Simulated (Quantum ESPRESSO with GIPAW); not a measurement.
## NaHCO2: from the crystal structure to its NMR spectrum

Wanted: NMR shieldings for each site of NaHCO2.

Method: DFT, PBEsol, plane-wave PAW (pslibrary 1.0.0 recipes), scalar-relativistic, GIPAW; a patched development version of the program, in Quantum ESPRESSO with GIPAW 8.0dev (patched build).

## 1. The starting structure

It takes space group C2/c (No. 15, monoclinic). The conventional cell has a = 6.303 Å, b = 6.908 Å, c = 6.235 Å, α = 90.00°, β = 116.23°, γ = 90.00°. Nearest to Na lie 6 O at 2.43 to 2.52 Å. Nearest to O lie 1 C at 1.27 Å and 1 H at 2.04 Å and 3 Na at 2.43 to 2.52 Å. Nearest to C lie 1 H at 1.12 Å and 2 O at 1.27 Å. Nearest to H lie 1 C at 1.12 Å. Farther neighbours and most contacts between anions are not listed.

The cell is a computed entry of the Materials Project; it need not be the form that is stable at ambient conditions.

This structure had its atoms relaxed beforehand (DFT, PBEsol, plane-wave PAW (pslibrary 1.0.0 recipes), Quantum ESPRESSO with GIPAW), starting from the database entry, since shieldings follow bond lengths closely.

## 2. The SCF step

The shielding is a linear response of the occupied states, which this run provides. It is converged far beyond what an energy needs, since the response uses the wavefunctions themselves. No empty states are asked for: the response is solved without them. The mesh has a spacing of 0.38 Å⁻¹ at most. The PAW files were made with ld1.x from the pslibrary 1.0.0 recipes, with GIPAW reconstruction switched on.

Contents of run_scf.py:

```python
from ase import Atoms
from ase.calculators.espresso import Espresso, EspressoProfile

atoms = Atoms(
    ['Na', 'Na', 'O', 'O', 'O', 'O', 'C', 'C', 'H', 'H'],
    cell=[
        [3.15126700, -3.45399300, 0.00000000],
        [3.15126700, 3.45399300, 0.00000000],
        [-2.75556000, 0.00000000, 5.59258700],
    ],
    scaled_positions=[
        [0.85943771, 0.14056229, 0.25000000],
        [0.14056229, 0.85943771, 0.75000000],
        [0.04572289, 0.67372259, 0.31547518],
        [0.32627741, 0.95427711, 0.18452482],
        [0.67372259, 0.04572289, 0.81547518],
        [0.95427711, 0.32627741, 0.68452482],
        [0.27004900, 0.72995100, 0.25000000],
        [0.72995100, 0.27004900, 0.75000000],
        [0.43187806, 0.56812194, 0.25000000],
        [0.56812194, 0.43187806, 0.75000000],
    ],
    pbc=True,
)
atoms.calc = Espresso(
    profile=EspressoProfile(command='mpirun -np 4 pw.x -nk 4', pseudo_dir='./'),
    pseudopotentials={
        'Na': 'Na.pbesol-spn-kjpaw_psl.1.0.0-gipaw.UPF',
        'O': 'O.pbesol-n-kjpaw_psl.1.0.0-gipaw.UPF',
        'C': 'C.pbesol-n-kjpaw_psl.1.0.0-gipaw.UPF',
        'H': 'H.pbesol-kjpaw_psl.1.0.0-gipaw.UPF',
    },
    input_data={
        'control': {'calculation': 'scf', 'prefix': 'x', 'outdir': './tmp/'},
        'system': {'ecutwfc': 75, 'ecutrho': 450, 'nbnd': 26},
        'electrons': {'conv_thr': 1.0e-10, 'mixing_beta': 0.7, 'electron_maxstep': 100},
    },
    kpts=(4, 4, 3),
    koffset=(0, 0, 0),
)
print('energy', atoms.get_potential_energy(), 'eV')
```

ASE writes espresso.pwi from it and starts pw.x, whose log goes to espresso.pwo.

Contents of espresso.pwi:

```
&CONTROL
   calculation      = 'scf'
   outdir           = './tmp/'
   prefix           = 'x'
   pseudo_dir       = './'
/
&SYSTEM
   nbnd             = 26
   ecutwfc          = 75
   ecutrho          = 450
   ntyp             = 4
   nat              = 10
   ibrav            = 0
/
&ELECTRONS
   electron_maxstep = 100
   conv_thr         = 1e-10
   mixing_beta      = 0.7
/
&IONS
/
&CELL
/
&FCP
/
&RISM
/
ATOMIC_SPECIES
Na 22.98976928 Na.pbesol-spn-kjpaw_psl.1.0.0-gipaw.UPF
O 15.999 O.pbesol-n-kjpaw_psl.1.0.0-gipaw.UPF
C 12.011 C.pbesol-n-kjpaw_psl.1.0.0-gipaw.UPF
H 1.008 H.pbesol-kjpaw_psl.1.0.0-gipaw.UPF

K_POINTS automatic
4 4 3  0 0 0

CELL_PARAMETERS angstrom
3.15126700000000 -3.45399300000000 0.00000000000000
3.15126700000000 3.45399300000000 0.00000000000000
-2.75556000000000 0.00000000000000 5.59258700000000

ATOMIC_POSITIONS angstrom
Na 2.4623770000 -2.4829906686 1.3981467500  
Na 1.0845970000 2.4829906686 4.1944402500  
O 1.3978540124 2.1691065678 1.7643223905  
O 3.5268999876 2.1691065678 1.0319711095  
O 0.0200740124 -2.1691065678 4.5606158905  
O 2.1491199876 -2.1691065678 3.8282646095  
C 2.4623770000 1.5884982887 1.3981467500  
C 1.0845970000 -1.5884982887 4.1944402500  
H 2.4623770000 0.4705854078 1.3981467500  
H 1.0845970000 -0.4705854078 4.1944402500
```

The run is started by

```sh
$ python run_scf.py
```

The log of the run:

```text
Warning: card &CELL ignored
Warning: card &FCP ignored
Warning: card &RISM ignored

     using ibrav=0 with symmetry is DISCOURAGED, use correct ibrav instead

     bravais-lattice index     =            0
     lattice parameter (alat)  =       8.8355  a.u.
     unit-cell volume          =     821.5727 (a.u.)^3
     number of atoms/cell      =           10
     number of atomic types    =            4
     number of electrons       =        52.00
     number of Kohn-Sham states=           26
     kinetic-energy cutoff     =      75.0000  Ry
     charge density cutoff     =     450.0000  Ry
     scf convergence threshold =      1.0E-10
     mixing beta               =       0.7000
     number of iterations used =            8  plain     mixing
     Exchange-correlation= SLA-PW-PSX-PSC
                           (   1   4  10   8   0   0   0)
[...]
Na                9.00    22.98977     Na( 1.00)
     O                 6.00    15.99900     O ( 1.00)
     C                 4.00    12.01100     C ( 1.00)
     H                 1.00     1.00800     H ( 1.00)

      4 Sym. Ops., with inversion, found ( 2 have fractional translation)
[...]
number of k points=    17
[...]
Dense  grid:   132371 G-vectors     FFT dimensions: (  60,  60,  80)

     Smooth grid:    72127 G-vectors     FFT dimensions: (  50,  50,  72)

     Initial potential from superposition of free atoms

     starting charge      51.9870, renormalised to      52.0000
     Starting wfcs are   36 randomized atomic wfcs

     Self-consistent Calculation

     iteration #  1     ecut=    75.00 Ry     beta= 0.70
     Davidson diagonalization with overlap
     ethr =  1.00E-02,  avg # of iterations =  2.0

     total energy              =    -419.66817440 Ry
     estimated scf accuracy    <       1.26565051 Ry

     iteration #  2     ecut=    75.00 Ry     beta= 0.70
     Davidson diagonalization with overlap
     ethr =  2.43E-03,  avg # of iterations =  7.4

     total energy              =    -420.29420476 Ry
     estimated scf accuracy    <       1.14873857 Ry

     iteration #  3     ecut=    75.00 Ry     beta= 0.70
     Davidson diagonalization with overlap
     ethr =  2.21E-03,  avg # of iterations =  1.8

     total energy              =    -420.13800804 Ry
     estimated scf accuracy    <       0.28445091 Ry

[...]
c_bands:  1 eigenvalues not converged
     c_bands:  3 eigenvalues not converged
     c_bands:  3 eigenvalues not converged
     c_bands:  2 eigenvalues not converged
     c_bands:  2 eigenvalues not converged
     c_bands: 26 eigenvalues not converged on the other pools
[...]
total energy              =    -420.45561980 Ry
[...]
iteration # 30     ecut=    75.00 Ry     beta= 0.70
     Davidson diagonalization with overlap
     ethr =  2.63E-13,  avg # of iterations = 10.2

     total energy              =    -420.45561980 Ry
     estimated scf accuracy    <          1.7E-10 Ry

     iteration # 31     ecut=    75.00 Ry     beta= 0.70
     Davidson diagonalization with overlap
     ethr =  2.63E-13,  avg # of iterations =  3.9

     End of self-consistent calculation
     [one-electron energies left out]

!    total energy              =    -420.45561980 Ry
     total all-electron energy =     -1402.729045 Ry
     estimated scf accuracy    <          2.3E-11 Ry

     The total energy is the sum of the following terms:
     one-electron contribution =    -246.04912378 Ry
     hartree contribution      =     144.61024765 Ry
     xc contribution           =     -68.80300947 Ry
     ewald contribution        =    -173.21738488 Ry
     one-center paw contrib.   =     -76.99634932 Ry

     convergence has been achieved in  31 iterations
[...]
JOB DONE.
```

The job ended after 2.2 min (4 MPI ranks of Arm Neoverse V1, shared host; peak memory 0.7 GiB; 8.6 min of CPU time).

It converged in 31 cycles to an estimated accuracy of 2e-11 Ry, on 17 irreducible k-points.

(Part 1 of 2 ends here.)

[Banner, clock, file and message-heading lines were taken out of the pw.x and gipaw.x logs.]

[Logs are printed without paths, hosts, clocks, repeated set-up lines and the standing remarks that a program may print on its own settings, such as how far it seeks lower states.]

[Hosts, paths, dates, database ids (printed as entryN), source tags and the programs' standing remarks are cut or masked in the printed files.]

[Where no reference line passes its bar on scatter, no shift is given, so a measured shift of this compound may stand uncompared.]
